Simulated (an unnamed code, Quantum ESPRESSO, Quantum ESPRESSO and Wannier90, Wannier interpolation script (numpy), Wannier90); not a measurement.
# ZrIr: spin Hall conductivity from Wannier functions

Aim: the intrinsic spin Hall conductivity of ZrIr and its change with filling.

Calculated with Quantum ESPRESSO and Wannier90; PBE, plane waves, spinors with spin–orbit coupling; Wannier interpolation.

## Step 1: Starting point

It takes space group Pm-3m (No. 221, cubic). The conventional cell has a = 3.318 Å, b = 3.318 Å, c = 3.318 Å, α = 90.00°, β = 90.00°, γ = 90.00°. Nearest to Zr lie 8 Ir at 2.87 Å. Ir has 8 Zr at 2.87 Å nearest. Farther neighbours are not listed.

The cell is taken from the Crystallography Open Database. 

## Step 2: Self-consistent run

Without spin–orbit coupling the spin Hall conductivity of a non-magnetic crystal vanishes, so the run uses two-component states. It also sets the energy scale for the windows of the Wannier step.

Contents of scf.in:

```
&control
  calculation = 'scf', prefix = 'w', outdir = './tmp', pseudo_dir = './pseudo'
/
&system
  ibrav = 0, nat = 2, ntyp = 2
  ecutwfc = 58
  occupations = 'smearing', smearing = 'fd', degauss = 0.003675
  nbnd = 55
  noncolin = .true., lspinorb = .true.
/
&electrons
  conv_thr = 1e-09, mixing_beta = 0.4, mixing_mode = 'plain', electron_maxstep = 100
/
CELL_PARAMETERS angstrom
 3.31800000 0.00000000 0.00000000
 0.00000000 3.31800000 0.00000000
 0.00000000 0.00000000 3.31800000
ATOMIC_SPECIES
 Zr 1.0 Zr.upf
 Ir 1.0 Ir.upf
ATOMIC_POSITIONS crystal
 Zr 0.50000000 0.50000000 0.50000000
 Ir 0.00000000 0.00000000 0.00000000
K_POINTS automatic
 6 6 6 0 0 0
```

Launch:

```
$ OMP_NUM_THREADS=1 mpirun -n 2 pw.x -nk 2 -in scf.in > scf.out
```

The log of the run:

```text
[excerpt: banner, timings and solver notes left out]
Program PWSCF v.7.5 starts
     bravais-lattice index     =            0
     lattice parameter (alat)  =       6.2701  a.u.
     unit-cell volume          =     246.5050 (a.u.)^3
     number of atoms/cell      =            2
     number of atomic types    =            2
     number of electrons       =        29.00
     number of Kohn-Sham states=           55
     kinetic-energy cutoff     =      58.0000  Ry
     charge density cutoff     =     232.0000  Ry
     scf convergence threshold =      1.0E-09
     mixing beta               =       0.4000
     number of iterations used =            8  plain     mixing
     Exchange-correlation= PBE
                           (   1   4   3   4   0   0   0)
     Non magnetic calculation with spin-orbit
     celldm(1)=   6.270111  celldm(2)=   0.000000  celldm(3)=   0.000000
     celldm(4)=   0.000000  celldm(5)=   0.000000  celldm(6)=   0.000000
     crystal axes: (cart. coord. in units of alat)
               a(1) = (   1.000000   0.000000   0.000000 )
               a(2) = (   0.000000   1.000000   0.000000 )
               a(3) = (   0.000000   0.000000   1.000000 )
     reciprocal axes: (cart. coord. in units 2 pi/alat)
               b(1) = (  1.000000  0.000000  0.000000 )
               b(2) = (  0.000000  1.000000  0.000000 )
               b(3) = (  0.000000  0.000000  1.000000 )
     PseudoPot. # 1 for Zr read from file:
     ./pseudo/Zr.upf
     Pseudo is Norm-conserving + core correction, Zval = 12.0
     Generated using ONCVPSP code by D. R. Hamann
     PseudoPot. # 2 for Ir read from file:
     ./pseudo/Ir.upf
     Pseudo is Norm-conserving + core correction, Zval = 17.0
     Generated using ONCVPSP code by D. R. Hamann
     atomic species   valence    mass     pseudopotential
     Zr               12.00     1.00000     Zr( 1.00)
     Ir               17.00     1.00000     Ir( 1.00)
     48 Sym. Ops., with inversion, found
   Cartesian axes
     site n.     atom                  positions (alat units)
         1        Zr     tau(   1) = (   0.5000000   0.5000000   0.5000000  )
         2        Ir     tau(   2) = (   0.0000000   0.0000000   0.0000000  )
     number of k points=    20  Fermi-Dirac smearing, width (Ry)=  0.0037
                       cart. coord. in units 2pi/alat
        k(    1) = (   0.0000000   0.0000000   0.0000000), wk =   0.0046296
        k(    2) = (   0.0000000   0.0000000   0.1666667), wk =   0.0277778
[... cut ...]
   -26.1866 -26.1866  -9.5045  -9.5045  -7.8118  -7.8118  -7.7404  -7.7404
    14.7733  14.7733  15.1055  15.1055  15.5628  15.5628  16.0939  16.0939
    16.2490  16.2490  17.4541  17.4541  18.8011  18.8011  19.4852  19.4852
    22.0938  22.0938  23.1228  23.1228  24.7607  24.7607  26.0729  26.0729
    26.4291  26.4291  29.6465  29.6465  30.5037  30.5037  30.6785  30.6785
    32.2190  32.2190  33.5588  33.5588  38.7616  38.7616  39.0289
          k = 0.3333-0.5000-0.5000 (  1828 PWs)   bands (ev):
   -72.8231 -72.8231 -39.6904 -39.6904 -30.1115 -30.1115 -26.2026 -26.2026
   -26.1906 -26.1906  -9.5285  -9.5285  -7.8399  -7.8399  -7.7681  -7.7681
    15.0795  15.0795  15.1070  15.1070  15.5918  15.5918  15.7015  15.7015
    17.1518  17.1518  17.6543  17.6543  18.6591  18.6591  18.9844  18.9844
    22.6846  22.6846  23.4982  23.4982  23.6451  23.6451  26.9548  26.9548
    27.1541  27.1541  28.5696  28.5696  30.5185  30.5185  31.1959  31.1959
    31.2308  31.2308  31.7116  31.7116  40.3609  40.3609  40.4377
          k =-0.5000-0.5000-0.5000 (  1856 PWs)   bands (ev):
   -72.8230 -72.8230 -39.6918 -39.6918 -30.1037 -30.1037 -26.2006 -26.2006
   -26.2006 -26.2006  -9.5548  -9.5548  -7.8355  -7.8355  -7.8355  -7.8355
    15.4507  15.4507  15.4507  15.4507  15.9305  15.9305  16.2451  16.2451
    16.9838  16.9838  16.9838  16.9838  18.6929  18.6929  18.6929  18.6929
    21.9900  21.9900  23.6763  23.6763  23.6763  23.6763  28.6524  28.6524
    28.6524  28.6524  28.7021  28.7021  29.3028  29.3028  29.8221  29.8221
    30.6209  30.6209  30.6209  30.6209  42.7850  42.7850  42.7850
     the Fermi energy is    19.0499 ev
!    total energy              =    -332.07102285 Ry
     estimated scf accuracy    <          7.2E-11 Ry
     smearing contrib. (-TS)   =      -0.00083339 Ry
     internal energy E=F+TS    =    -332.07018946 Ry
     The total energy is F=E-TS. E is the sum of the following terms:
     one-electron contribution =     -70.74084070 Ry
     hartree contribution      =      50.68604993 Ry
     xc contribution           =     -63.89545076 Ry
     ewald contribution        =    -248.11994793 Ry
     convergence has been achieved in   9 iterations
     XML data file, charge density, pseudopotentials, collected wavefunctions
     Called by init_run:
     Called by electrons:
     Called by c_bands:
     Called by *egterg:
     Called by h_psi:
                                        0.00s GPU  (     371 calls)
     General routines
     Parallel routines
=------------------------------------------------------------------------------=
   JOB DONE.
=------------------------------------------------------------------------------=
=------------------------------------------------------------------------------=
   JOB DONE.
=------------------------------------------------------------------------------=
```

The job ended after 28 s (2 MPI ranks of Arm Neoverse V1, shared host).

Read from the output:

```yaml
fermi_energy: 19.05 eV
```

The run, held to time reversal, converged; its Fermi energy lies at 19.05 eV on this program's zero.

## Step 3: Reference path

A path that lies mostly off the mesh serves as the test of the interpolation.

Contents of bands.in:

```
&control
  calculation = 'bands', prefix = 'w', outdir = './tmp', pseudo_dir = './pseudo', verbosity = 'low'
/
&system
  ibrav = 0, nat = 2, ntyp = 2
  ecutwfc = 58
  occupations = 'smearing', smearing = 'fd', degauss = 0.003675
  nbnd = 55
  noncolin = .true., lspinorb = .true.
/
&electrons
  conv_thr = 1e-09, mixing_beta = 0.4, mixing_mode = 'plain', electron_maxstep = 100, diago_full_acc = .true.
/
CELL_PARAMETERS angstrom
 3.31800000 0.00000000 0.00000000
 0.00000000 3.31800000 0.00000000
 0.00000000 0.00000000 3.31800000
ATOMIC_SPECIES
 Zr 1.0 Zr.upf
 Ir 1.0 Ir.upf
ATOMIC_POSITIONS crystal
 Zr 0.50000000 0.50000000 0.50000000
 Ir 0.00000000 0.00000000 0.00000000
K_POINTS crystal_b
6
 0.00000000 0.00000000 0.00000000 10
 0.00000000 0.50000000 0.00000000 10
 0.50000000 0.50000000 0.00000000 10
 0.00000000 0.00000000 0.00000000 10
 0.50000000 0.50000000 0.50000000 10
 0.00000000 0.50000000 0.00000000 10
```

Launch:

```
$ OMP_NUM_THREADS=1 mpirun -n 2 pw.x -nk 2 -in bands.in > bands.out
```

The log of the run:

```text
[excerpt: banner, timings and solver notes left out]
[banner, memory and clock lines left out]
     bravais-lattice index     =            0
     lattice parameter (alat)  =       6.2701  a.u.
     unit-cell volume          =     246.5050 (a.u.)^3
     number of atoms/cell      =            2
     number of atomic types    =            2
     number of electrons       =        29.00
     number of Kohn-Sham states=           55
     kinetic-energy cutoff     =      58.0000  Ry
     charge density cutoff     =     232.0000  Ry
     Exchange-correlation= PBE
[...]
-72.8251 -72.8251 -39.6815 -39.6815 -30.1728 -30.1728 -26.1766 -26.1766
   -26.1434 -26.1434  -9.4083  -9.4083  -7.7633  -7.7633  -7.4735  -7.4735
    14.1272  14.1272  15.1738  15.1738  15.3295  15.3295  16.3823  16.3823
    16.9080  16.9080  17.7026  17.7026  17.8645  17.8645  19.1772  19.1772
    19.5823  19.5823  19.8590  19.8590  21.9981  21.9981  24.0632  24.0632
    31.8117  31.8117  33.1824  33.1824  33.9690  33.9690  34.7368  34.7368
    35.1446  35.1446  35.5999  35.5999  36.0787  36.0787  38.0387
     XML data file, pseudopotentials, collected wavefunctions
                                        0.00s GPU  (    1029 calls)
                                        0.00s GPU  (    1029 calls)
```

Elapsed: 71 s, on 2 MPI ranks.

## Step 4: States on the Wannier mesh

This interface needs every point of a uniform mesh, without symmetry, and many empty states for the outer window.

Contents of nscf.in:

```
&control
  calculation = 'nscf', prefix = 'w', outdir = './tmp', pseudo_dir = './pseudo', verbosity = 'low'
/
&system
  ibrav = 0, nat = 2, ntyp = 2
  ecutwfc = 58
  occupations = 'smearing', smearing = 'fd', degauss = 0.003675
  nbnd = 90
  noncolin = .true., lspinorb = .true.
  nosym = .true., noinv = .true.
/
&electrons
  conv_thr = 1e-09, mixing_beta = 0.4, mixing_mode = 'plain', electron_maxstep = 100, diago_full_acc = .true.
/
CELL_PARAMETERS angstrom
 3.31800000 0.00000000 0.00000000
 0.00000000 3.31800000 0.00000000
 0.00000000 0.00000000 3.31800000
ATOMIC_SPECIES
 Zr 1.0 Zr.upf
 Ir 1.0 Ir.upf
ATOMIC_POSITIONS crystal
 Zr 0.50000000 0.50000000 0.50000000
 Ir 0.00000000 0.00000000 0.00000000
K_POINTS crystal
64
 0.0000000000 0.0000000000 0.0000000000 0.01562500
 0.0000000000 0.0000000000 0.2500000000 0.01562500
 0.0000000000 0.0000000000 0.5000000000 0.01562500
 ... (the rest of the uniform mesh)
```

Launch:

```
$ OMP_NUM_THREADS=1 mpirun -n 2 pw.x -nk 2 -in nscf.in > nscf.out
```

The log of the run:

```text
[excerpt: banner, timings and solver notes left out]
[banner, memory and clock lines left out]
     bravais-lattice index     =            0
     lattice parameter (alat)  =       6.2701  a.u.
     unit-cell volume          =     246.5050 (a.u.)^3
     number of atoms/cell      =            2
     number of atomic types    =            2
     number of electrons       =        29.00
     number of Kohn-Sham states=           90
     kinetic-energy cutoff     =      58.0000  Ry
     charge density cutoff     =     232.0000  Ry
[...]
38.3800  38.3800  43.7506  43.7506  43.9908  43.9908  44.1635  44.1635
    45.6221  45.6221  46.1218  46.1218  46.5955  46.5955  46.8276  46.8276
    49.7374  49.7374  49.7406  49.7406  54.1670  54.1670  54.5302  54.5302
    54.9255  54.9255  56.9242  56.9242  57.0114  57.0114  58.2323  58.2323
    58.4513  58.4513
     the Fermi energy is    18.8931 ev
     (compare with:    19.0499 eV, computed in scf)
     XML data file, pseudopotentials, collected wavefunctions
                                        0.00s GPU  (    1623 calls)
                                        0.00s GPU  (    1623 calls)
```

Wall time 3 min (2 MPI ranks).

## Step 5: The interface to Wannier90

Overlaps between neighbouring points give spreads and the position operator; the spin matrices serve the spin current.

Contents of pw2wan.in:

```
&inputpp
  outdir = './tmp', prefix = 'w', seedname = 'w'
  write_mmn = .true., write_amn = .true., write_spn = .true., spn_formatted = .true.
/
```

Launch:

```
$ OMP_NUM_THREADS=1 mpirun -n 2 pw2wannier90.x -in pw2wan.in > pw2wannier90.out
```

The log of the run:

```text
[excerpt: banner, timings and solver notes left out]
[banner, memory and clock lines left out]
     Reading nscf_save data
     ./tmp/w.save/
     IMPORTANT: XC functional enforced from input :
     Exchange-correlation= PBE
                           (   1   4   3   4   0   0   0)
     Any further DFT definition will be discarded
     Please, verify this is what you really want
     Reading collected, re-writing distributed wavefunctions
      Spin CASE ( non-collinear )
  Wannier mode is: standalone
  -----------------
  *** Reading nnkp
  -----------------
[...]
0.500000    0.500000    0.500000  1  1  1    1.000000
[... cut ...]
  *** Compute  A projections
  Number of local k points =       64
  AMN calculated
  ---------------
  *** Compute  M
  ---------------
  Number of local k points =       64
  MMN calculated
  ------------------
  *** Compute  Spin
  ------------------
  Number of local k points =       64
  SPIN calculated
  *** Orbital terms are not computed
  *** SHC terms are not computed
  ----------------
  *** Write bands
  ----------------
  *** Plot info is not printed
  *** Parity info is not printed
  ------------
  *** Stop pp
  ------------
     Internal routines:
     Internal routines:
```

Wall time 32 s (2 MPI ranks); 63 s of CPU time.

## Step 6: Wannier90

The subspace is chosen for smoothness across the zone with the frozen states kept; with no localisation steps the functions are the projections of the trial orbitals on that subspace.

Contents of w.win:

```
num_wann = 36
num_bands = 74
exclude_bands = 1-16
dis_win_max = 55.27
dis_froz_max = 22.05
dis_num_iter = 40
dis_conv_tol = 1e-7
dis_mix_ratio = 0.8
num_iter = 0
conv_tol = 1e-6
conv_window = 4
num_print_cycles = 50
guiding_centres = true
spinors = true
spn_formatted = true
write_u_matrices = true
begin projections
f=0.500000,0.500000,0.500000:s;p;d
f=0.000000,0.000000,0.000000:s;p;d
end projections
begin unit_cell_cart
ang
 3.31800000 0.00000000 0.00000000
 0.00000000 3.31800000 0.00000000
 0.00000000 0.00000000 3.31800000
end unit_cell_cart
begin atoms_frac
Zr 0.50000000 0.50000000 0.50000000
Ir 0.00000000 0.00000000 0.00000000
end atoms_frac
mp_grid = 4 4 4
begin kpoints
 0.0000000000 0.0000000000 0.0000000000
 0.0000000000 0.0000000000 0.2500000000
 0.0000000000 0.0000000000 0.5000000000
 ... (the rest of the uniform mesh)
end kpoints
```

Launch:

```
$ OMP_NUM_THREADS=1 mpirun -n 2 wannier90.x w > wannier90.out
```

The log of the run:

```text
[excerpt: banners, tables of k-points and intermediate centres left out]
                                    SYSTEM
                                    ------
                              Lattice Vectors (Ang)
                    a_1     3.318000   0.000000   0.000000
                    a_2     0.000000   3.318000   0.000000
                    a_3     0.000000   0.000000   3.318000
                   Unit Cell Volume:      36.52827  (Ang^3)
                        Reciprocal-Space Vectors (Ang^-1)
                    b_1     1.893666   0.000000   0.000000
                    b_2     0.000000   1.893666   0.000000
                    b_3     0.000000   0.000000   1.893666
 *----------------------------------------------------------------------------*
 |   Site       Fractional Coordinate          Cartesian Coordinate (Ang)     |
 +----------------------------------------------------------------------------+
 | zr   1   0.50000   0.50000   0.50000   |    1.65900   1.65900   1.65900    |
 | ir   1   0.00000   0.00000   0.00000   |    0.00000   0.00000   0.00000    |
 *----------------------------------------------------------------------------*
                                ------------
                                K-POINT GRID
[... cut ...]
  WF centre and spread   18  (  1.659000,  1.659000,  1.659000 )     1.13005724
  WF centre and spread   19  (  0.000000,  0.000000, -0.000000 )     1.94827525
  WF centre and spread   20  ( -0.000000,  0.000000,  0.000000 )     1.94827525
  WF centre and spread   21  (  0.000000, -0.000000, -0.000000 )     2.07267968
  WF centre and spread   22  ( -0.000000, -0.000000, -0.000000 )     2.07267968
  WF centre and spread   23  (  0.000000, -0.000000, -0.000000 )     2.07268161
  WF centre and spread   24  ( -0.000000, -0.000000,  0.000000 )     2.07268161
  WF centre and spread   25  ( -0.000000, -0.000000, -0.000000 )     2.07268161
  WF centre and spread   26  (  0.000000, -0.000000, -0.000000 )     2.07268161
  WF centre and spread   27  (  0.000000,  0.000000, -0.000000 )     0.95844297
  WF centre and spread   28  ( -0.000000, -0.000000,  0.000000 )     0.95844297
  WF centre and spread   29  ( -0.000000, -0.000000,  0.000000 )     0.90303735
  WF centre and spread   30  (  0.000000, -0.000000,  0.000000 )     0.90303735
  WF centre and spread   31  (  0.000000, -0.000000,  0.000000 )     0.90303735
  WF centre and spread   32  (  0.000000,  0.000000, -0.000000 )     0.90303735
  WF centre and spread   33  ( -0.000000,  0.000000, -0.000000 )     0.95844354
  WF centre and spread   34  ( -0.000000,  0.000000, -0.000000 )     0.95844354
  WF centre and spread   35  ( -0.000000, -0.000000,  0.000000 )     0.90303782
  WF centre and spread   36  (  0.000000,  0.000000,  0.000000 )     0.90303782
  Sum of centres and spreads ( 29.862000, 29.862000, 29.862000 )    58.26027541
         Spreads (Ang^2)       Omega I      =    34.454116021
        ================       Omega D      =     0.000428103
                               Omega OD     =    23.805731291
    Final Spread (Ang^2)       Omega Total  =    58.260275415
 Writing checkpoint file w.chk... done
 *---------------------------------------------------------------------------*
 |                               PLOTTING                                    |
 *---------------------------------------------------------------------------*
 *===========================================================================*
 *===========================================================================*
 All done: wannier90 exiting
```

Wannier90's subspace iteration was stopped at its cap, which is common practice; the check of the interpolation is the first test of the model.

Read from the output:

```
gauge-invariant spread : 34.45 Å²
diagonal spread        : 4.28e-4 Å²
off-diagonal spread    : 23.81 Å²
total spread           : 58.26 Å²
```

(Part 1 of 2 ends here.)

[Logs and program files are shortened in this print: banners, set-up blocks, solver, clock and traceback lines can be left out without a mark of their own.]

[Logs are printed without paths, hosts, clocks, repeated set-up lines and the standing remarks that a program may print on its own settings, such as how far it seeks lower states.]

[Hosts, paths, dates, database ids (printed as entryN), source tags and the programs' standing remarks are cut or masked in the printed files.]

[Where a cell is said to come from a database of computed structures, the database is the Materials Project.]

[Lattice constants of own cells that a recipe calls measured were typed without a cited source.]
